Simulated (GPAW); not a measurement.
# Exchange couplings of FePt (P4/mmm) from collinear energies, and the energy of a third antiparallel arrangement

## Problem

In the tetragonal ordered phase of FePt, square layers of Fe alternate with layers of Pt along c. The phase is a hard ferromagnet used in magnetic recording, where heat is applied to ease the writing. Models of how its order weakens with temperature need exchange couplings between the Fe moments, and such couplings are useful only if they also describe arrangements to which they weren't fitted.

Three antiparallel arrangements are considered. In A, each Fe layer is parallel within itself and successive layers alternate. In B, each layer is a checkerboard, repeated unchanged along c. In C, each layer consists of parallel rows of alternating sign, and the whole pattern is reversed from one layer to the next. The starting structure of one or more of the runs came from the Crystallography Open Database.

| quantity | symbol | value | unit | origin |
| --- | --- | --- | --- | --- |
| energy of arrangement A (4 atoms in the cell) less the parallel state, per Fe atom | ΔE_A | 3.716 | meV | computed [1] |
| energy of arrangement B (4 atoms in the cell) less the parallel state, per Fe atom | ΔE_B | 277.5 | meV | computed [1] |
| moment on Fe in the parallel state (atomic sphere) | m | 2.91 | μB | computed [1] |
| largest change of the moment between the arrangements | δm | 8.4 | % | computed [1] |

[1] Computed: GPAW, PBE, smearing 0.05 eV, collinear, self-consistent, no spin-orbit coupling.

Constants: k_B = 8.6173×10⁻⁵ eV/K.

The neighbours are counted from the cells:

Fe–Fe shells and the mean number of antiparallel neighbours of one Fe atom in each arrangement (counted from the cells):

| shell | distance (Å) | neighbours z | antiparallel in A | antiparallel in B | antiparallel in C |
| --- | --- | --- | --- | --- | --- |
| 1 | 2.724 | 4 | 0 | 4 | 2 |
| 2 | 3.720 | 2 | 2 | 0 | 2 |
| 3 | 3.852 | 4 | 0 | 0 | 4 |

(a) Find the couplings J₁ and J₂ of the two nearest Fe–Fe shells from arrangements A and B.

(b) Predict the energy of arrangement C.

(c) Find the Curie–Weiss temperature that the couplings imply, and restate J₁ for a Hamiltonian written in spins.

(d) Compare the prediction with a full calculation, and decide whether the neglected third shell explains the miss.

## Energy of a reversed neighbour

Each Fe moment is taken as rigid, with direction e_i, and the energy as a sum over pairs whose couplings don't depend on the arrangement:

E = −Σ_(i≠j) J_ij e_i·e_j

The sum counts each pair twice, and J > 0 favours parallel moments. The parallel state then has the energy −Σ_n z_n J_n per Fe atom. Turning a neighbour over changes e_i·e_j from +1 to −1, so an arrangement X with n_Xn antiparallel neighbours in shell n costs, per Fe atom,

ΔE_X = 2 Σ_n n_Xn J_n

Keeping two shells leaves two unknowns for two energies.

## Couplings within and between the layers

The determinant of the two equations is

D = n_A1 n_B2 − n_A2 n_B1 = 0 × 0 − 2 × 4 = −8

It isn't zero, so the solution is unique. Each arrangement in fact fixes one coupling by itself:

J₁ = ΔE_B/(2 × 4) = 277.5 meV/8 = 34.69 meV

J₂ = ΔE_A/(2 × 2) = 3.716 meV/4 = 0.9290 meV

Both are positive. In this fit the layers are strongly ferromagnetic inside and almost uncoupled from each other.

## Energy of arrangement C

C has two antiparallel neighbours in each of the two shells:

ΔE_C = 2 × (2 × 34.69 + 2 × 0.9290) meV = 142.5 meV

Written in the input energies this is ΔE_B/2 + ΔE_A. Nearly all of it comes from B, and a 10 % error in ΔE_B would shift the prediction by almost 10 %.

## Temperature scale and spin convention

One moment feels the mean field 2 Σ_n z_n J_n ⟨e⟩, because each pair is counted twice. A classical unit vector responds to a weak field with the slope 1/(3k_BT), which gives

k_Bθ = (2/3) Σ_n z_n J_n

The sum is 4 × 34.69 + 2 × 0.9290 = 140.6 meV, and therefore

θ = 2 × 140.6 × 10⁻³ eV / (3 × 8.6173×10⁻⁵ eV/K) = 1090 K

This is not the ordering temperature. With layers so weakly coupled, the isotropic model would order well below θ.

If each pair is counted once and the energy is written J′ S_i·S_j, then J′S² = −2J. With S = m/2, m in μB,

J₁′ = −2 × 34.69 meV/(2.91/2)² = −32.8 meV

This value varies as 1/m², and m depends on the radius of the atomic sphere. A metal such as FePt offers no whole-number spin to use instead.

| step | symbol | value | unit |
| --- | --- | --- | --- |
| determinant of the two equations | D | −8.000 | – |
| nearest-shell coupling | J_1 | 34.69 | meV |
| second-shell coupling | J_2 | 0.9290 | meV |
| predicted energy of arrangement C less the parallel state, per Fe atom | ΔE_C | 142.5 | meV |
| Curie-Weiss temperature of the classical model | θ | 1090 | K |
| nearest-shell coupling in the convention H = Σ over pairs, each once, of J′ S_i·S_j, with S = m/2 from the sphere moment | J_1' | −32.8 | meV |

## Test of the pair model

| quantity | this estimate | held against | unit | estimate less reference |
| --- | --- | --- | --- | --- |
| energy of arrangement C (4 atoms in the cell) less the parallel state, per Fe atom | 142.5 | 203.4 (a) | meV | −60.9 (−30 %) |

(a) Full calculation, as in [1].

The estimate is 60.9 meV too low. The reference is a calculation at the same PBE level as the inputs, so the test concerns the pair model and the consistency of the runs, not the functional.

The third shell is the obvious suspect, since all four of its neighbours are antiparallel in C and none in A or B. A ferromagnetic J₃ of about 8 meV would close the gap. Two further computed arrangements show that this explanation fails:

Arrangements: antiparallel neighbours in the three nearest shells and energy over the parallel state: the other members of the series, which the estimate doesn't use (computed: GPAW 26.7.0, DFT, PBE, plane waves with GPAW's PAW setups, scalar-relativistic):

| n₁ | n₂ | n₃ | ΔE (meV a magnetic atom) |
| --- | --- | --- | --- |
| 2.000 | 0 | 4.000 | 20.55 |
| 4.000 | 2.000 | 0 | 56.11 |

The first has the rows of C repeated unchanged along c. The two-shell model gives it 4J₁ = 138.8 meV, already far above the computed 20.55 meV, and a positive J₃ would raise the estimate further. The second is the checkerboard of B reversed from layer to layer. The model gives it ΔE_A + ΔE_B = 281.2 meV, about five times the computed 56.11 meV.

The conflict is clearest in the cost of reversing every second layer. With three shells or fewer, this cost is 4J₂ whatever the pattern inside the layers. The computed costs are:

- parallel layers: 3.716 meV
- layers of rows: 203.4 − 20.55, roughly 180 meV
- checkerboard layers: 56.11 − 277.5, roughly −220 meV

No choice of J₁, J₂ and J₃ can reproduce these.

**More distant pairs (possible, not proved).** The next two shells join adjacent layers, with eight neighbours each, displaced sideways by one lattice step or by a layer diagonal. Counting their reversals turns the three costs into 4J₂ + 16J₄ + 16J₅, 4J₂ − 16J₅ and 4J₂ − 16J₄ + 16J₅. Matching them takes J₂ and J₄ of roughly 9 and 7 meV and a J₅ of roughly −9 meV. A fifth shell beyond 5 Å would then be as strong per pair as the second. That is less odd than the distance suggests, because these pairs face each other straight across a Pt atom. They are parallel in the two costly arrangements, B and C, and antiparallel in the three cheap ones. Still, five couplings fitted to five energies match them by construction, so the agreement is no test.

**Changing Fe moments (argued).** The full calculations show the largest change, a fall of 8.4 %, in B. If the energy of a pair scales with the product of its two moments, it is weaker in B by roughly a sixth. J₁ comes from the difference between B and the parallel state, where the moments are full, so it is lowered by only about half as much. That could supply part of the miss for C, but not a factor of five.

**Induced Pt moments.** Each Pt atom has eight Fe neighbours, and in all five antiparallel arrangements four point each way. The full calculations show that the Pt moment vanishes in all five, so its loss alone can't separate their energies.

**Four-spin terms or different electronic states (conjectured).** The energies fall into two groups. B and C call for a J₁ of roughly 35 to 50 meV, the two further arrangements for only 5 to 7 meV. Long-ranged pair couplings can produce this split, but so could four-spin terms, or runs that settled in different kinds of electronic state. A further arrangement in a larger cell would test the five-shell fit, and repeating the runs from other starting moments would test the states.

Until that is settled, 34.69 meV describes the step from the parallel state to B and is not a transferable coupling of FePt. Fitting J₁ to the reversed checkerboard instead of B would cut both J₁ and θ to about a fifth. The 30 % miss for C therefore understates the uncertainty of the model.

Wall times in the study that this comes from, which may hold more runs than are used here (GPAW, whole script, PBE, FePt, cutoff 550 eV), all on 4 MPI ranks of Arm Neoverse N1, shared host:

| atoms | k-mesh | runs | wall time |
| --- | --- | --- | --- |
| 2 | 12×12×12 | 2 | 29 to 64 s each |
| 4 | 12×6×12 | 2 | 3.9 to 4.3 min each |
| 4 | 12×12×6 | 1 | 2.1 min |
| 4 | 6×12×12 | 2 | 6.6 to 8.1 min each |
